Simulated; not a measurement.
## CsSnI3: what the settings do to the optical spectrum

Aim: to see which settings the spectrum of CsSnI3 depends on, and what each costs. The cell comes from an older database entry, whose edges can differ from later determinations, mostly by under a per cent.

Program: an electronic-structure code. Level of theory: DFT, PBE, plane-wave PAW, default files, scalar-relativistic, independent-particle optical response without local fields. Results are calculated unless marked as measured.

Report form: the programs' logs are mostly left out.

The database entry behind the starting cell lists a temperature of 500 K, so it need not match the best structure at ambient conditions.

### Step 1. The structure

It takes space group Pm-3m (No. 221, cubic). Conventional cell: a = 6.206 Å, b = 6.206 Å, c = 6.206 Å, α = 90.00°, β = 90.00°, γ = 90.00°. Nearest to Cs lie 12 I at 4.39 Å. Nearest to I lie 2 Sn at 3.10 Å and 4 Cs at 4.39 Å. Sn has 6 I at 3.10 Å nearest. Farther neighbours and most contacts between anions are not listed.

### Step 2. Spectrum

With the density converged, the vertical transitions are summed over the zone.

input.yaml

```yaml
crystal:
  lattice:
    - [6.2057, 0.0, 0.0]
    - [0.0, 6.2057, 0.0]
    - [0.0, 0.0, 6.2057]
  atoms:
    - { symbol: Cs, position: [0.0, 0.0, 0.0] }
    - { symbol: I, position: [0.5, 0.5, 0.0] }
    - { symbol: I, position: [0.5, 0.0, 0.5] }
    - { symbol: I, position: [0.0, 0.5, 0.5] }
    - { symbol: Sn, position: [0.5, 0.5, 0.5] }
kpoints:
  mp_grid: { grid: [4, 4, 4] }
scf:
  occupations: { method: fixed }
hamiltonian:
  xc: pbe
  pseudopotentials: { kind: paw }
output:
  optics:
    e_range: [0, 14]
    de: 0.05
    sigma: 0.1
    nscf_kmesh: { grid: [4, 4, 4] }
    bands: { spectra_wanted_up_to: 14 }
```

Run with:

```console
> dft run input.yaml --threads 4 --pin off --max-ram 8192MiB --backend cpu --events-out ev --progress --plain --runs-dir out
```

Run time: 75 s. Hardware: 4 threads of Intel Xeon at 2.50GHz (Skylake/Cascade Lake), shared host; peak memory 1.7 GiB; 4.7 min of CPU time.

Read-outs, printed or worked out from the files:

```
electronic dielectric constant ε∞, mean over x, y and z (by symmetry where fewer were run)                                                          : 9.985
absorption onset, first axis (α over 10⁴ cm⁻¹, or the direct gap if that lies higher)                                                               : 0.4411 eV
main peak of Im epsilon, first axis                                                                                                                 : 2.533 eV
photocurrent from vertical transitions in a film 500 nm thick on a perfect mirror (two passes), AM1.5G, no front reflection, all carriers collected : 65.95 mA/cm²
least direct gap on the mesh                                                                                                                        : 0.3067 eV
bands summed                                                                                                                                        : 105
spectra valid up to                                                                                                                                 : 20.34 eV
program's estimate of the k-sum error in Im epsilon                                                                                                 : 0.23 %
electrons in the f-sum                                                                                                                              : 41.87
```

The Im ε, any direction has structure finer than the step of the table below, so its rows give means over 0.5 eV, whole bins alone (the curve runs from 0 to 14 eV). Peaks (eV: height): 2.55: 8.55, 6.10: 5.92, 8.20: 4.49, 13.35: 2.39.

Table of Im ε, any direction by photon energy; means over each step:

| photon energy (eV) | Im ε, any direction |
| --- | --- |
| 0.5 | 1.53 |
| 1.0 | 3.21 |
| 1.5 | 6.67 |
| 2.0 | 7.59 |
| 2.5 | 7.96 |
| 3.0 | 4.93 |
| 3.5 | 4.40 |
| 4.0 | 2.61 |
| 4.5 | 2.07 |
| 5.0 | 2.25 |
| 5.5 | 2.75 |
| 6.0 | 5.39 |
| 6.5 | 4.87 |
| 7.0 | 3.08 |
| 7.5 | 2.92 |
| 8.0 | 3.69 |
| 8.5 | 3.53 |
| 9.0 | 2.55 |
| 9.5 | 1.73 |
| 10.0 | 1.67 |
| 10.5 | 1.44 |
| 11.0 | 1.06 |
| 11.5 | 1.22 |
| 12.0 | 0.950 |
| 12.5 | 1.31 |
| 13.0 | 1.68 |
| 13.5 | 2.06 |

### Step 3. Scissors of 0.4 eV

A scissors shift moves all empty bands up rigidly, as a cheap stand-in for the quasiparticle correction.

Changes to input.yaml since step 2:

```diff
@@ -23,2 +23,3 @@
     sigma: 0.1
+    scissors: 0.4
     nscf_kmesh: { grid: [4, 4, 4] }
```

Run time: 71 s. Hardware: 4 threads; peak memory 1.6 GiB.

This step gave:

```
electronic dielectric constant ε∞, mean over x, y and z (by symmetry where fewer were run)                                                          : 8.392
absorption onset, first axis (α over 10⁴ cm⁻¹, or the direct gap if that lies higher)                                                               : 0.7468 eV
main peak of Im epsilon, first axis                                                                                                                 : 2.933 eV
centre of weight of the strongest loss peak in the window                                                                                           : 11.55 eV
photocurrent from vertical transitions in a film 500 nm thick on a perfect mirror (two passes), AM1.5G, no front reflection, all carriers collected : 57.48 mA/cm²
least direct gap on the mesh                                                                                                                        : 0.7067 eV
bands summed                                                                                                                                        : 101
spectra valid up to                                                                                                                                 : 20.07 eV
electrons in the f-sum                                                                                                                              : 40.73
```

The Im ε has structure finer than the step of the table below, so its rows give means over 0.5 eV, whole bins alone (the curve runs from 0 to 14 eV). Peaks (eV: height): base run 2.55: 8.55, 6.10: 5.92, 8.20: 4.49, 13.35: 2.39; scissors of 0.4 eV 2.95: 8.55, 6.50: 5.92, 8.60: 4.49, 13.75: 2.39.

The runs together. Table of Im ε by photon energy; means over each step:

| photon energy (eV) | base run | scissors of 0.4 eV |
| --- | --- | --- |
| 0.5 | 1.53 | 0.116 |
| 1.0 | 3.21 | 1.93 |
| 1.5 | 6.67 | 3.66 |
| 2.0 | 7.59 | 7.27 |
| 2.5 | 7.96 | 7.65 |
| 3.0 | 4.93 | 7.43 |
| 3.5 | 4.40 | 4.94 |
| 4.0 | 2.61 | 3.95 |
| 4.5 | 2.07 | 2.41 |
| 5.0 | 2.25 | 2.08 |
| 5.5 | 2.75 | 2.24 |
| 6.0 | 5.39 | 3.23 |
| 6.5 | 4.87 | 5.60 |
| 7.0 | 3.08 | 4.46 |
| 7.5 | 2.92 | 2.98 |
| 8.0 | 3.69 | 2.88 |
| 8.5 | 3.53 | 3.96 |
| 9.0 | 2.55 | 3.27 |
| 9.5 | 1.73 | 2.38 |
| 10.0 | 1.67 | 1.67 |
| 10.5 | 1.44 | 1.67 |
| 11.0 | 1.06 | 1.36 |
| 11.5 | 1.22 | 1.07 |
| 12.0 | 0.950 | 1.16 |
| 12.5 | 1.31 | 0.963 |
| 13.0 | 1.68 | 1.44 |
| 13.5 | 2.06 | 1.80 |

ε∞ goes from 9.99 to 8.39, the least direct gap goes from 0.307 to 0.707 eV, the onset goes from 0.441 to 0.747 eV and the main peak goes from 2.53 to 2.93 eV, at about the same cost.

### Step 4. Scissors of 0.8 eV

The gap is opened by hand; the transitions move up and the static response falls.

Changes to input.yaml since step 3:

```diff
@@ -23,3 +23,3 @@
     sigma: 0.1
-    scissors: 0.4
+    scissors: 0.8
     nscf_kmesh: { grid: [4, 4, 4] }
```

Elapsed: 67 s, on 4 threads; peak memory 1.6 GiB; 4.2 min of CPU time.

Read-outs, printed or worked out from the files:

```
electronic dielectric constant ε∞, mean over x, y and z (by symmetry where fewer were run)                                                          : 7.428
absorption onset, first axis (α over 10⁴ cm⁻¹, or the direct gap if that lies higher)                                                               : 1.109 eV
main peak of Im epsilon, first axis                                                                                                                 : 3.333 eV
photocurrent from vertical transitions in a film 500 nm thick on a perfect mirror (two passes), AM1.5G, no front reflection, all carriers collected : 43.06 mA/cm²
least direct gap on the mesh                                                                                                                        : 1.107 eV
spectra valid up to                                                                                                                                 : 20.47 eV
```

The Im ε has structure finer than the step of the table below, so its rows give means over 0.5 eV, whole bins alone (the curve runs from 0 to 14 eV). Peaks (eV: height): base run 2.55: 8.55, 6.10: 5.92, 8.20: 4.49, 13.35: 2.39; scissors of 0.8 eV 3.35: 8.55, 6.90: 5.92, 9.00: 4.49.

The runs together. Table of Im ε by photon energy; means over each step:

| photon energy (eV) | base run | scissors of 0.8 eV |
| --- | --- | --- |
| 0.5 | 1.53 | 0 |
| 1.0 | 3.21 | 0.358 |
| 1.5 | 6.67 | 2.25 |
| 2.0 | 7.59 | 4.23 |
| 2.5 | 7.96 | 7.63 |
| 3.0 | 4.93 | 7.80 |
| 3.5 | 4.40 | 6.73 |
| 4.0 | 2.61 | 4.99 |
| 4.5 | 2.07 | 3.51 |
| 5.0 | 2.25 | 2.25 |
| 5.5 | 2.75 | 2.12 |
| 6.0 | 5.39 | 2.23 |
| 6.5 | 4.87 | 3.83 |
| 7.0 | 3.08 | 5.65 |
| 7.5 | 2.92 | 4.03 |
| 8.0 | 3.69 | 2.95 |
| 8.5 | 3.53 | 2.90 |
| 9.0 | 2.55 | 4.08 |
| 9.5 | 1.73 | 3.06 |
| 10.0 | 1.67 | 2.19 |
| 10.5 | 1.44 | 1.64 |
| 11.0 | 1.06 | 1.63 |
| 11.5 | 1.22 | 1.27 |
| 12.0 | 0.950 | 1.13 |
| 12.5 | 1.31 | 1.09 |
| 13.0 | 1.68 | 1.00 |
| 13.5 | 2.06 | 1.54 |

ε∞ goes from 9.99 to 7.43, the least direct gap goes from 0.307 to 1.11 eV, the onset goes from 0.441 to 1.11 eV and the main peak goes from 2.53 to 3.33 eV, at about the same cost.

### Step 5. Scissors of 1.2 eV

Changes to input.yaml since step 4:

```diff
@@ -23,3 +23,3 @@
     sigma: 0.1
-    scissors: 0.8
+    scissors: 1.2
     nscf_kmesh: { grid: [4, 4, 4] }
```

Run time: 70 s. Hardware: 4 threads; peak memory 1.6 GiB; 4.3 min of CPU time.

This step gave:

| Property | Result |
| --- | --- |
| electronic dielectric constant ε∞, mean over x, y and z (by symmetry where fewer were run) | 6.741 |
| absorption onset, first axis (α over 10⁴ cm⁻¹, or the direct gap if that lies higher) | 1.507 eV |
| main peak of Im epsilon, first axis | 3.733 eV |
| photocurrent from vertical transitions in a film 500 nm thick on a perfect mirror (two passes), AM1.5G, no front reflection, all carriers collected | 28.30 mA/cm² |
| least direct gap on the mesh | 1.507 eV |
| bands summed | 97 |
| spectra valid up to | 19.64 eV |
| program's estimate of the k-sum error in Im epsilon | 0.24 % |
| electrons in the f-sum | 39.74 |

The Im ε has structure finer than the step of the table below, so its rows give means over 0.5 eV, whole bins alone (the curve runs from 0 to 14 eV). Peaks (eV: height): base run 2.55: 8.55, 6.10: 5.92, 8.20: 4.49, 13.35: 2.39; scissors of 1.2 eV 3.75: 8.55, 7.30: 5.92, 9.40: 4.49.

The runs together. The Im ε by photon energy; means over each step:

| photon energy (eV) | base run | scissors of 1.2 eV |
| --- | --- | --- |
| 0.5 | 1.53 | 0 |
| 1.0 | 3.21 | 0 |
| 1.5 | 6.67 | 0.698 |
| 2.0 | 7.59 | 2.53 |
| 2.5 | 7.96 | 5.01 |
| 3.0 | 4.93 | 7.71 |
| 3.5 | 4.40 | 8.01 |
| 4.0 | 2.61 | 5.97 |
| 4.5 | 2.07 | 4.94 |
| 5.0 | 2.25 | 3.14 |
| 5.5 | 2.75 | 2.16 |
| 6.0 | 5.39 | 2.17 |
| 6.5 | 4.87 | 2.28 |
| 7.0 | 3.08 | 4.46 |
| 7.5 | 2.92 | 5.51 |
| 8.0 | 3.69 | 3.63 |
| 8.5 | 3.53 | 2.94 |
| 9.0 | 2.55 | 3.05 |
| 9.5 | 1.73 | 4.02 |
| 10.0 | 1.67 | 2.88 |
| 10.5 | 1.44 | 2.02 |
| 11.0 | 1.06 | 1.64 |
| 11.5 | 1.22 | 1.57 |
| 12.0 | 0.950 | 1.18 |
| 12.5 | 1.31 | 1.19 |
| 13.0 | 1.68 | 1.01 |
| 13.5 | 2.06 | 1.07 |

ε∞ goes from 9.99 to 6.74, the least direct gap goes from 0.307 to 1.51 eV, the onset goes from 0.441 to 1.51 eV and the main peak goes from 2.53 to 3.73 eV, at about the same cost.

### Step 6. Scissors of 1.6 eV

Changes to input.yaml since step 5:

```diff
@@ -23,3 +23,3 @@
     sigma: 0.1
-    scissors: 1.2
+    scissors: 1.6
     nscf_kmesh: { grid: [4, 4, 4] }
```

Elapsed: 70 s, on 4 threads; peak memory 1.7 GiB; 4.4 min of CPU time.

This step gave:

```
electronic dielectric constant ε∞, mean over x, y and z (by symmetry where fewer were run)                                                          : 6.215
absorption onset, first axis (α over 10⁴ cm⁻¹, or the direct gap if that lies higher)                                                               : 1.907 eV
main peak of Im epsilon, first axis                                                                                                                 : 4.133 eV
photocurrent from vertical transitions in a film 500 nm thick on a perfect mirror (two passes), AM1.5G, no front reflection, all carriers collected : 16.62 mA/cm²
least direct gap on the mesh                                                                                                                        : 1.907 eV
bands summed                                                                                                                                        : 96
spectra valid up to                                                                                                                                 : 19.68 eV
electrons in the f-sum                                                                                                                              : 39.50
```

The Im ε has structure finer than the step of the table below, so its rows give means over 0.5 eV, whole bins alone (the curve runs from 0 to 14 eV). Peaks (eV: height): base run 2.55: 8.55, 6.10: 5.92, 8.20: 4.49, 13.35: 2.39; scissors of 1.6 eV 4.15: 8.55, 7.70: 5.92, 9.80: 4.49.

The runs together. Im ε against photon energy; means over each step:

| photon energy (eV) | base run | scissors of 1.6 eV |
| --- | --- | --- |
| 0.5 | 1.53 | 0 |
| 1.0 | 3.21 | 0 |
| 1.5 | 6.67 | 6.1e-4 |
| 2.0 | 7.59 | 1.10 |
| 2.5 | 7.96 | 2.85 |
| 3.0 | 4.93 | 5.89 |
| 3.5 | 4.40 | 7.63 |
| 4.0 | 2.61 | 8.15 |
| 4.5 | 2.07 | 5.28 |
| 5.0 | 2.25 | 4.76 |
| 5.5 | 2.75 | 2.84 |
| 6.0 | 5.39 | 2.10 |
| 6.5 | 4.87 | 2.22 |
| 7.0 | 3.08 | 2.44 |
| 7.5 | 2.92 | 5.01 |
| 8.0 | 3.69 | 5.23 |
| 8.5 | 3.53 | 3.30 |
| 9.0 | 2.55 | 2.94 |
| 9.5 | 1.73 | 3.34 |
| 10.0 | 1.67 | 3.82 |
| 10.5 | 1.44 | 2.71 |
| 11.0 | 1.06 | 1.85 |
| 11.5 | 1.22 | 1.65 |
| 12.0 | 0.950 | 1.51 |
| 12.5 | 1.31 | 1.11 |
| 13.0 | 1.68 | 1.23 |
| 13.5 | 2.06 | 0.967 |

ε∞ goes from 9.99 to 6.21, the least direct gap goes from 0.307 to 1.91 eV, the onset goes from 0.441 to 1.91 eV and the main peak goes from 2.53 to 4.13 eV, at about the same cost.

### Step 7. Scissors of 2 eV

Changes to input.yaml since step 6:

```diff
@@ -23,3 +23,3 @@
     sigma: 0.1
-    scissors: 1.6
+    scissors: 2.0
     nscf_kmesh: { grid: [4, 4, 4] }
```

It took 66 s on 4 threads; peak memory 1.6 GiB; 4.2 min of CPU time.

This step gave:

| Item | Value |
| --- | --- |
| electronic dielectric constant ε∞, mean over x, y and z (by symmetry where fewer were run) | 5.794 |
| absorption onset, first axis (α over 10⁴ cm⁻¹, or the direct gap if that lies higher) | 2.307 eV |
| main peak of Im epsilon, first axis | 4.533 eV |
| photocurrent from vertical transitions in a film 500 nm thick on a perfect mirror (two passes), AM1.5G, no front reflection, all carriers collected | 8.790 mA/cm² |
| least direct gap on the mesh | 2.307 eV |
| bands summed | 94 |
| spectra valid up to | 19.69 eV |
| electrons in the f-sum | 38.99 |

The Im ε has structure finer than the step of the table below, so its rows give means over 0.5 eV, whole bins alone (the curve runs from 0 to 14 eV). Peaks (eV: height): base run 2.55: 8.55, 6.10: 5.92, 8.20: 4.49, 13.35: 2.39; scissors of 2 eV 4.55: 8.55, 8.10: 5.92, 10.20: 4.49.

The runs together. Im ε against photon energy; means over each step:

| photon energy (eV) | base run | scissors of 2 eV |
| --- | --- | --- |
| 0.5 | 1.53 | 0 |
| 1.0 | 3.21 | 0 |
| 1.5 | 6.67 | 0 |
| 2.0 | 7.59 | 0.0159 |
| 2.5 | 7.96 | 1.53 |
| 3.0 | 4.93 | 3.21 |
| 3.5 | 4.40 | 6.67 |
| 4.0 | 2.61 | 7.59 |
| 4.5 | 2.07 | 7.96 |
| 5.0 | 2.25 | 4.94 |
| 5.5 | 2.75 | 4.40 |
| 6.0 | 5.39 | 2.61 |
| 6.5 | 4.87 | 2.07 |
| 7.0 | 3.08 | 2.25 |
| 7.5 | 2.92 | 2.75 |
| 8.0 | 3.69 | 5.39 |
| 8.5 | 3.53 | 4.87 |
| 9.0 | 2.55 | 3.08 |
| 9.5 | 1.73 | 2.92 |
| 10.0 | 1.67 | 3.69 |
| 10.5 | 1.44 | 3.53 |
| 11.0 | 1.06 | 2.55 |
| 11.5 | 1.22 | 1.73 |
| 12.0 | 0.950 | 1.67 |
| 12.5 | 1.31 | 1.44 |
| 13.0 | 1.68 | 1.06 |
| 13.5 | 2.06 | 1.22 |

ε∞ goes from 9.99 to 5.79, the least direct gap goes from 0.307 to 2.31 eV, the onset goes from 0.441 to 2.31 eV and the main peak goes from 2.53 to 4.53 eV, at about the same cost.

### Step 8. The ladder

Times are for 4 threads of Intel Xeon at 2.50GHz (Skylake/Cascade Lake), shared host. Results by setting:

| no. | run | least direct gap on the mesh (eV) | absorption onset, first axis (α over 10⁴ cm⁻¹, or the direct gap if that lies higher) (eV) | electronic dielectric constant ε∞, mean over x, y and z (by symmetry where fewer were run) | main peak of Im epsilon, first axis (eV) | time | memory (GiB) |
| --- | --- | --- | --- | --- | --- | --- | --- |
| 1 | spectrum | 0.3067 | 0.4411 | 9.985 | 2.533 | 75 s | 1.7 |
| 2 | scissors of 0.4 eV | 0.7067 | 0.7468 | 8.392 | 2.933 | 71 s | 1.6 |
| 3 | scissors of 0.8 eV | 1.107 | 1.109 | 7.428 | 3.333 | 67 s | 1.6 |
| 4 | scissors of 1.2 eV | 1.507 | 1.507 | 6.741 | 3.733 | 70 s | 1.6 |
| 5 | scissors of 1.6 eV | 1.907 | 1.907 | 6.215 | 4.133 | 70 s | 1.7 |
| 6 | scissors of 2 eV | 2.307 | 2.307 | 5.794 | 4.533 | 66 s | 1.6 |

### Step 9. What came out

```yaml
electronic_dielectric_constant_eps_infinity_mean_over_x_y_and_z_by_symmetry_where_fewer_were_run_independent_particles: 9.99
absorption_onset_first_axis_alpha_over_1e4_cm_minus1_or_the_direct_gap_if_that_lies_higher: 0.441 eV
main_peak_of_im_epsilon_first_axis: 2.53 eV
photocurrent_from_vertical_transitions_in_a_film_500_nm_thick_on_a_perfect_mirror_two_passes_am1p5g_no_front_reflection_all_carriers_collected: 65.9 mA/cm²
```

In words: ε∞ moves most in “scissors of 2 eV” (-42 %), “scissors of 1.6 eV” (-38 %) and “scissors of 1.2 eV” (-32 %). The absorption coefficient passes 10⁴ cm⁻¹ at 0.44 eV, in the infrared, so it absorbs across the visible. Across the runs of step 8 the least direct gap on the mesh runs from 0.307 eV (spectrum) to 2.31 eV (scissors of 2 eV). Excitons and phonon-assisted transitions are missing, and so are local fields; PBE gaps are as a rule too small, which pulls the onset down and ε∞ up. In the base run ε includes the program's bounded estimate of what the bands above those summed add. Spin-orbit coupling is left out although heavy atoms are present.

[Logs are printed without paths, hosts, clocks, repeated set-up lines and the standing remarks that a program may print on its own settings, such as how far it seeks lower states.]

[Hosts, paths, dates, database ids (printed as entryN), source tags and the programs' standing remarks are cut or masked in the printed files.]
